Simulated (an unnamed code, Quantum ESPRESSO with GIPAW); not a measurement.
# AlBiO3: NMR parameters from first principles

The task is to compute the NMR parameters of AlBiO3 site by site.

Method: DFT, PBEsol, plane-wave PAW (pslibrary 1.0.0 recipes), scalar-relativistic, GIPAW; a patched development version of the program, in Quantum ESPRESSO with GIPAW 8.0dev (patched build).

## (1) Set-up

The structure is cubic, space group Pm-3m (No. 221). Conventional cell: a = 3.787 Å, b = 3.787 Å, c = 3.787 Å, α = 90.00°, β = 90.00°, γ = 90.00°. Nearest to Bi lie 12 O at 2.68 Å. Al has 6 O at 1.89 Å nearest. Nearest to O lie 2 Al at 1.89 Å and 4 Bi at 2.68 Å. Farther neighbours and most contacts between anions are not listed.

The cell is a computed entry of the Materials Project; it need not be the form that is stable at ambient conditions.

A relaxation of the atoms beforehand (unnamed code) moved none by more than 0.003 Å.

## (2) The SCF step

The shielding is a linear response of the occupied states, which this run provides. It is converged far beyond what an energy needs, since the response uses the wavefunctions themselves. No empty states are asked for: the response is solved without them. The mesh has a spacing of 0.19 Å⁻¹ at most. The PAW files were made with ld1.x from the pslibrary 1.0.0 recipes, with GIPAW reconstruction switched on.

The input, scf.in:

```
&control
  calculation = 'scf'
  prefix = 'x'
  outdir = './tmp/'
  pseudo_dir = './'
/
&system
  ibrav = 0
  nat = 5
  ntyp = 3
  ecutwfc = 55
  ecutrho = 460
  nbnd = 18
/
&electrons
  conv_thr = 1.0d-10
  mixing_beta = 0.7
  electron_maxstep = 100
/
ATOMIC_SPECIES
  Bi 208.980 Bi.pbesol-dn-kjpaw_psl.1.0.0-gipaw.UPF
  Al 26.982 Al.pbesol-n-kjpaw_psl.1.0.0-gipaw.UPF
  O 15.999 O.pbesol-n-kjpaw_psl.1.0.0-gipaw.UPF
CELL_PARAMETERS angstrom
  3.78719400 0.00000000 0.00000000
  0.00000000 3.78719400 0.00000000
  0.00000000 0.00000000 3.78719400
ATOMIC_POSITIONS crystal
  Bi 0.00000000 0.00000000 0.00000000
  Al 0.50000000 0.50000000 0.50000000
  O 0.00000000 0.50000000 0.50000000
  O 0.50000000 0.50000000 0.00000000
  O 0.50000000 0.00000000 0.50000000
K_POINTS automatic
  9 9 9 0 0 0
```

The run is started by

```sh
$ mpirun -np 4 pw.x -nk 4 -in scf.in > scf.out
```

What it wrote:

```text
using ibrav=0 with symmetry is DISCOURAGED, use correct ibrav instead

     bravais-lattice index     =            0
     lattice parameter (alat)  =       7.1568  a.u.
     unit-cell volume          =     366.5635 (a.u.)^3
     number of atoms/cell      =            5
     number of atomic types    =            3
     number of electrons       =        36.00
     number of Kohn-Sham states=           18
     kinetic-energy cutoff     =      55.0000  Ry
     charge density cutoff     =     460.0000  Ry
     scf convergence threshold =      1.0E-10
     mixing beta               =       0.7000
     number of iterations used =            8  plain     mixing
     Exchange-correlation= SLA-PW-PSX-PSC
                           (   1   4  10   8   0   0   0)
[...]
Bi               15.00   208.98000     Bi( 1.00)
     Al                3.00    26.98200     Al( 1.00)
     O                 6.00    15.99900     O ( 1.00)

     48 Sym. Ops., with inversion, found
[...]
number of k points=    35
[...]
Dense  grid:    61205 G-vectors     FFT dimensions: (  50,  50,  50)

     Smooth grid:    20197 G-vectors     FFT dimensions: (  36,  36,  36)

     Initial potential from superposition of free atoms

     starting charge      35.9971, renormalised to      36.0000
     Starting wfcs are   25 randomized atomic wfcs

     Self-consistent Calculation

     iteration #  1     ecut=    55.00 Ry     beta= 0.70
     Davidson diagonalization with overlap
     ethr =  1.00E-02,  avg # of iterations =  1.1

     total energy              =   -1056.21177612 Ry
     estimated scf accuracy    <       1.82837094 Ry

     iteration #  2     ecut=    55.00 Ry     beta= 0.70
     Davidson diagonalization with overlap
     ethr =  5.08E-03,  avg # of iterations =  6.2

     total energy              =   -1057.07302090 Ry
     estimated scf accuracy    <       2.14920612 Ry

     iteration #  3     ecut=    55.00 Ry     beta= 0.70
     Davidson diagonalization with overlap
     ethr =  5.08E-03,  avg # of iterations =  2.0

     total energy              =   -1056.84177675 Ry
     estimated scf accuracy    <       0.54799956 Ry

[...]
total energy              =   -1057.35077331 Ry
[...]
iteration # 31     ecut=    55.00 Ry     beta= 0.70
     Davidson diagonalization with overlap
     ethr =  1.08E-12,  avg # of iterations =  1.6

     total energy              =   -1057.35077331 Ry
     estimated scf accuracy    <          1.6E-10 Ry

     iteration # 32     ecut=    55.00 Ry     beta= 0.70
     Davidson diagonalization with overlap
     ethr =  4.37E-13,  avg # of iterations =  5.5

     End of self-consistent calculation
     [one-electron energies left out]

!    total energy              =   -1057.35077331 Ry
     total all-electron energy =    -43985.538076 Ry
     estimated scf accuracy    <          8.1E-12 Ry

     The total energy is the sum of the following terms:
     one-electron contribution =     -31.24280708 Ry
     hartree contribution      =      46.50694609 Ry
     xc contribution           =     -57.26373971 Ry
     ewald contribution        =    -208.65266667 Ry
     one-center paw contrib.   =    -806.69850593 Ry

     convergence has been achieved in  32 iterations
[...]
JOB DONE.
```

Hardware: 4 MPI ranks of AMD EPYC 9R45, shared host.

It converged in 32 cycles to an estimated accuracy of 8e-12 Ry, on 35 irreducible k-points.

## (3) Magnetic response

A uniform field breaks periodicity, so gipaw.x applies it as a wave of small q and takes the limit. It solves for the first-order states, builds the induced current and gets the field at each nucleus by Biot–Savart; the PAW spheres add what the smooth waves miss near the nuclei. pawproj makes the reconstruction use the PAW data sets' own projectors.

The input, nmr.in:

```
&inputgipaw
  job = 'nmr'
  prefix = 'x'
  tmp_dir = './tmp/'
  restart_mode = 'from_scratch'
  verbosity = 'low'
  q_gipaw = 0.01
  spline_ps = .true.
  conv_threshold = 1.0d-14
  use_nmr_macroscopic_shape = .false.
  pawproj(1) = .true.
  pawproj(2) = .true.
  pawproj(3) = .true.
/
```

The run is started by

```sh
$ mpirun -np 4 gipaw.x -in nmr.in > nmr.out
```

What it wrote:

```text
[banner, memory and clock lines left out]
[a note of our patched build left out]

     Parallelizing q-star over 1 images

     IMPORTANT: XC functional enforced from input :
     Exchange-correlation= PBESOL
                           (   1   4  10   8   0   0   0)
     Any further DFT definition will be discarded
     Please, verify this is what you really want

[...]
alpha_pv=     44.8833 eV

     spline_ps is .false., expect some extrapolation errors

     q-space interpolation up to    66.00 Rydberg

     GIPAW job: nmr
     NMR macroscopic correction: no
[...]
Computing the magnetic susceptibility     isolve=0    ethr=  0.1000E-13
     Starting from scratch
     k-point #    1 of    35      pool #  1
[...]
End of magnetic susceptibility calculation

     f-sum rule (1st term):
           -33.9367          0.0000          0.0000
             0.0000        -33.9367          0.0000
             0.0000          0.0000        -33.9367

     f-sum rule (2nd term):
            -0.4850          0.0000          0.0000
             0.0000         -0.4850          0.0000
             0.0000          0.0000         -0.4850

     f-sum rule (should be   -34.4213):
           -34.4218          0.0000          0.0000
             0.0000        -34.4218          0.0000
             0.0000          0.0000        -34.4218

[... susceptibilities left out ...]
     Contributions to the NMR chemical shifts: -------------------------------

     Macroscopic shape contribution in ppm:                    0.00
             0.0000          0.0000          0.0000
             0.0000          0.0000          0.0000
             0.0000          0.0000          0.0000

     Core contribution in ppm:

     Atom  1  Bi  pos: (  0.000000  0.000000  0.000000)  core sigma:       11278.21
     Atom  2  Al  pos: (  0.500000  0.500000  0.500000)  core sigma:         765.91
     Atom  3  O   pos: (  0.000000  0.500000  0.500000)  core sigma:         270.50
     Atom  4  O   pos: (  0.500000  0.500000  0.000000)  core sigma:         270.50
     Atom  5  O   pos: (  0.500000  0.000000  0.500000)  core sigma:         270.50

     Bare contribution in ppm:

     Atom  1  Bi  pos: (  0.000000  0.000000  0.000000)  bare sigma:         126.59
[...]
Atom  2  Al  pos: (  0.500000  0.500000  0.500000)  bare sigma:         -22.32
[...]
Atom  3  O   pos: (  0.000000  0.500000  0.500000)  bare sigma:           1.05
[...]
Atom  4  O   pos: (  0.500000  0.500000  0.000000)  bare sigma:           1.05
[...]
Atom  5  O   pos: (  0.500000  0.000000  0.500000)  bare sigma:           1.05
[...]
Diamagnetic contribution in ppm:

     Atom  1  Bi  pos: (  0.000000  0.000000  0.000000)  dia sigma:          48.01
[...]
Atom  2  Al  pos: (  0.500000  0.500000  0.500000)  dia sigma:           2.20
[...]
Atom  3  O   pos: (  0.000000  0.500000  0.500000)  dia sigma:          17.49
[...]
Atom  4  O   pos: (  0.500000  0.500000  0.000000)  dia sigma:          17.49
[...]
Atom  5  O   pos: (  0.500000  0.000000  0.500000)  dia sigma:          17.49
[...]
Paramagnetic contribution in ppm:

     Atom  1  Bi  pos: (  0.000000  0.000000  0.000000)  para sigma:       -1953.96
[...]
Atom  2  Al  pos: (  0.500000  0.500000  0.500000)  para sigma:        -203.65
[...]
Atom  3  O   pos: (  0.000000  0.500000  0.500000)  para sigma:         -34.58
[...]
Atom  4  O   pos: (  0.500000  0.500000  0.000000)  para sigma:         -34.58
[...]
Atom  5  O   pos: (  0.500000  0.000000  0.500000)  para sigma:         -34.58
[...]
Paramagnetic US occ-occ contribution in ppm:

     Atom  1  Bi  pos: (  0.000000  0.000000  0.000000)  para_oo sigma:          -2.02
[...]
Atom  2  Al  pos: (  0.500000  0.500000  0.500000)  para_oo sigma:          -0.97
[...]
Atom  3  O   pos: (  0.000000  0.500000  0.500000)  para_oo sigma:          -0.77
[...]
Atom  4  O   pos: (  0.500000  0.500000  0.000000)  para_oo sigma:          -0.77
[...]
Atom  5  O   pos: (  0.500000  0.000000  0.500000)  para_oo sigma:          -0.77
[...]
Paramagnetic US L_R Q_R contribution in ppm:

     Atom  1  Bi  pos: (  0.000000  0.000000  0.000000)  para_lq sigma:       -2341.28
[...]
Atom  2  Al  pos: (  0.500000  0.500000  0.500000)  para_lq sigma:           0.70
[...]
Atom  3  O   pos: (  0.000000  0.500000  0.500000)  para_lq sigma:        -224.23
[...]
Atom  4  O   pos: (  0.500000  0.500000  0.000000)  para_lq sigma:        -224.23
[...]
Atom  5  O   pos: (  0.500000  0.000000  0.500000)  para_lq sigma:        -224.23
[...]
Total NMR chemical shifts in ppm: ---------------------------------------
     (adopting the Simpson convention for anisotropy and asymmetry)-----------

     Atom  1  Bi  pos: (  0.000000  0.000000  0.000000)  Total sigma:        7155.54
          7155.5437         -0.0000         -0.0000
            -0.0000       7155.5437         -0.0000
            -0.0000          0.0000       7155.5437

     Bi      1    anisotropy:      0.00    eta:    0.0000
[...]
Atom  2  Al  pos: (  0.500000  0.500000  0.500000)  Total sigma:         541.88
           541.8765          0.0000         -0.0000
            -0.0000        541.8765          0.0000
            -0.0000         -0.0000        541.8765

     Al      2    anisotropy:      0.00    eta:    0.0000
[...]
Atom  3  O   pos: (  0.000000  0.500000  0.500000)  Total sigma:          29.46
           -15.9625          0.0000         -0.0000
            -0.0000         52.1753          0.0000
             0.0000          0.0000         52.1753

     O       3    anisotropy:    -68.14    eta:    0.0000
[...]
Atom  4  O   pos: (  0.500000  0.500000  0.000000)  Total sigma:          29.46
[... its tensor is left out ...]
     Atom  5  O   pos: (  0.500000  0.000000  0.500000)  Total sigma:          29.46
[... its tensor is left out ...]
```

The f-sum rule is met to 5.0e-4 of 34.4 (0.001 %). Converged shieldings require that this miss be small, but a small miss does not prove them.

From the symmetric part of each tensor, with principal values σ11 ≤ σ22 ≤ σ33: σ_iso is their mean, the span is σ33 − σ11 and the skew 3(σ_iso − σ22)/span. (gipaw.x prints an anisotropy in another convention.)

| site | atom no. | atoms in cell | σ_iso (ppm) | span (ppm) | skew |
| --- | --- | --- | --- | --- | --- |
| Bi | 1 | 1 | 7156 | 0 | - |
| Al | 2 | 1 | 541.9 | 0.0 | - |
| O | 3 | 3 | 29.5 | 68.1 | -1.00 |

The macroscopic shape term is switched off. For a spherical sample the valence susceptibility of this run would add about 11 ppm to every site, a rough estimate, since the susceptibility converges slowly and lacks part of the PAW terms. Differences within the crystal don't depend on it, but shieldings of different compounds can't be compared to better than a few ppm without it.

Bi and Al sit on cubic site symmetry, where the tensor must be isotropic. An axis of order three or more runs through O, so two principal values coincide and the skew is ±1. In this run the largest span is that of O (site symmetry 4/mmm), with principal values -16.0, 52.2 and 52.2 ppm.

How the isotropic values are made up (ppm). The core part is that of the free atom's core; bare is the current of the smooth valence states; the last two are what the PAW spheres add to the diamagnetic and the paramagnetic current:

```csv
site,core,bare,"reconstruction, dia","reconstruction, para"
Bi,11278.2,126.6,48.0,-4297.3
Al,765.9,-22.3,2.2,-203.9
O,270.5,1.1,17.5,-259.6
```

## (4) Field gradients

17O has a quadrupole moment, which couples to the field gradient and broadens the lines. The gradient is a property of the ground-state density and needs no response; it is taken from a second code that counts the whole PAW charge. C_Q = eQV_zz/h, with Q = -0.02558 barn for 17O.

This step: DFT, PBEsol, plane-wave PAW, default files (PAW set soft_2), scalar-relativistic, field gradients (unnamed code), on the same atoms.

The input, input.yaml:

```yaml
crystal:
  lattice:
    - [3.787194, 0.0, 0.0]
    - [0.0, 3.787194, 0.0]
    - [0.0, 0.0, 3.787194]
  atoms:
    - { symbol: Bi, position: [0.0, 0.0, 0.0] }
    - { symbol: Al, position: [0.5, 0.5, 0.5] }
    - { symbol: O, position: [0.0, 0.5, 0.5] }
    - { symbol: O, position: [0.5, 0.5, 0.0] }
    - { symbol: O, position: [0.5, 0.0, 0.5] }
kpoints:
  mp_grid: { grid: [9, 9, 9] }
scf:
  occupations: { method: fixed }
hamiltonian:
  xc: pbesol
output:
  forces: false
  stress: false
  efg: { quadrupole_moments_barn: { Bi: -0.516, Al: 0.1466, O: -0.02558 } }
  write_density: true
  write_potential: true
  elf: true
  volumetric_format: npy
```

The run is started by

```sh
$ dft run input.yaml --threads 4 --pin off --max-ram 8192MiB --backend cpu --events-out ev --progress --plain --runs-dir out
```

What it wrote:

```text
[... set-up, SCF cycles and energies left out ...]
--- PAW observables at the nuclei: V_zz in 10²¹ V/m², potentials from the cell's mean, atoms counted from 1 ---
  atom   1  Bi V_zz =    +0.000000   η = 0.0000   by run symmetry: forbidden   C_q = -0.0000 MHz
  atom   2  Al V_zz =    +0.000000   η = 0.0000   by run symmetry: forbidden   C_q = +0.0000 MHz
  atom   3  O  V_zz =    -0.331765   η = 0.0000   by run symmetry: allowed   C_q = +0.2052 MHz
  atom   4  O  V_zz =    -0.331765   η = 0.0000   by run symmetry: allowed   C_q = +0.2052 MHz
  atom   5  O  V_zz =    -0.331765   η = 0.0000   by run symmetry: allowed   C_q = +0.2052 MHz
--- Band table (eV; the first three rows and the last of 35) ---
  k-point 0: bands = ["-11.3033", "-11.3033", "-11.2039", "-11.2039", "-11.2039", "-7.9051", "-4.9023", "-4.9023", "2.5721", "5.4521", "5.4521", "5.4521", "9.7587", "9.7587", "9.7587", "9.9260", "9.9260", "9.9260", "17.6656", "17.6656", "17.6656", "18.3768", "20.3537"]
  k-point 1: bands = ["-11.3006", "-11.2953", "-11.2071", "-11.2071", "-11.2036", "-7.8292", "-4.9878", "-4.9054", "2.3493", "5.5439", "5.5439", "5.7804", "9.6605", "9.6605", "9.7036", "9.8535", "9.9114", "9.9114", "16.8398", "17.4468", "17.4468", "18.6776", "20.5808"]
  k-point 2: bands = ["-11.2938", "-11.2752", "-11.2153", "-11.2153", "-11.2031", "-7.6086", "-5.2372", "-4.9134", "1.9391", "5.8066", "5.8066", "6.4343", "9.2618", "9.2618", "9.5702", "9.7762", "10.0035", "10.0035", "15.4029", "16.9662", "16.9662", "19.3821", "21.1954"]
  k-point 34: bands = ["-11.2999", "-11.2991", "-11.2991", "-11.1809", "-11.1809", "-5.6264", "-5.5321", "-5.5321", "2.0341", "3.5863", "5.2835", "5.2835", "5.6408", "9.4092", "9.4092", "11.0458", "11.0458", "11.0755", "16.8345", "17.1347", "17.1347", "21.0205", "21.1134"]

[the lines on potentials at the nuclei are left out]
```

Elapsed: 0.78 s, on 4 threads; peak memory 0.5 GiB; 1.5 s of CPU time.

gipaw.x (job efg) gives them too; on PAW files it lacks the augmentation charge of neighbouring atoms. V_zz in 10²¹ V/m²:

```
site  unnamed  gipaw.x  η_Q, first  η_Q, second
   O  -0.332   -0.693        0.00         0.00
```

Among gradients over 0.05 the ratio is farthest from one on O, by 109 %; the first column is used below.

Among nuclei of half-integer spin the second-order effect is largest for 17O on O (spin 5/2, C_Q 0.21 MHz): at 9.4 T it moves the centre of gravity of the MAS line by -0.086 ppm from δ_iso, and by a quarter of that at twice the field, by δ_Q = −(3/40)(C_Q/ν0)²(1 + η²/3)[I(I+1) − 3/4]/[I²(2I−1)²] × 10⁶ ppm with ν0 = 54.3 MHz.

## (5) NMR parameters by site

Covalently bonded atoms count as neighbours within 1.18 times the sum of their radii. Otherwise a cation's neighbours lie within 1.2 times its shortest bond (1.3 for large cations, each anion's radius taken off where they differ), and an anion's are the cations that count it.

```csv
site,atom no.,atoms in cell,surroundings,bonds (Å),σ_iso (ppm),C_Q (MHz),η_Q
Bi,1,1,BiO12,2.678,7156,0.00,0.00
Al,2,1,AlO6,1.894,541.9,0.00,0.00
O,3,3,bound to Al2Bi4,1.89 to 2.68,29.5,0.21,0.00
```

## (6) Outcome

| Quantity | Value |
| --- | --- |
| 27Al shielding without shape term | 541.9 ppm |
| 17O shielding without shape term | 29.5 ppm |
| 17O size of C_Q | 0.21 MHz |
| 209Bi shielding without shape term | 7156 ppm |

In words: 27Al has one site (AlO6), with isotropic shielding 541.9 ppm (shape term left out). A shift needs a reference, δ = σ_ref − σ, fixed on measured compounds; for 27Al of this kind at this level too few were at hand, or they scattered too widely about a line, so none is given. No sound run at another cutoff or mesh is at hand, so convergence rests on the f-sum rule and on experience with these files. Spin-orbit coupling is missing, which matters for Bi and for the light atoms bound to such centres. The scalar-relativistic files are used with non-relativistic response operators, which weighs most on the heavy atoms' own shieldings. This build of gipaw.x prints that it is not audited and that its numbers are no references by themselves. It also reports spline_ps as false although the input sets it; why was not traced. Without spin-orbit coupling, gradients at and beside the heavy atoms are unsure.

[Banner, clock, file and message-heading lines were taken out of the pw.x and gipaw.x logs.]

[Logs are printed without paths, hosts, clocks, repeated set-up lines and the standing remarks that a program may print on its own settings, such as how far it seeks lower states.]

[Hosts, paths, dates, database ids (printed as entryN), source tags and the programs' standing remarks are cut or masked in the printed files.]

[Where no reference line passes its bar on scatter, no shift is given, so a measured shift of this compound may stand uncompared.]
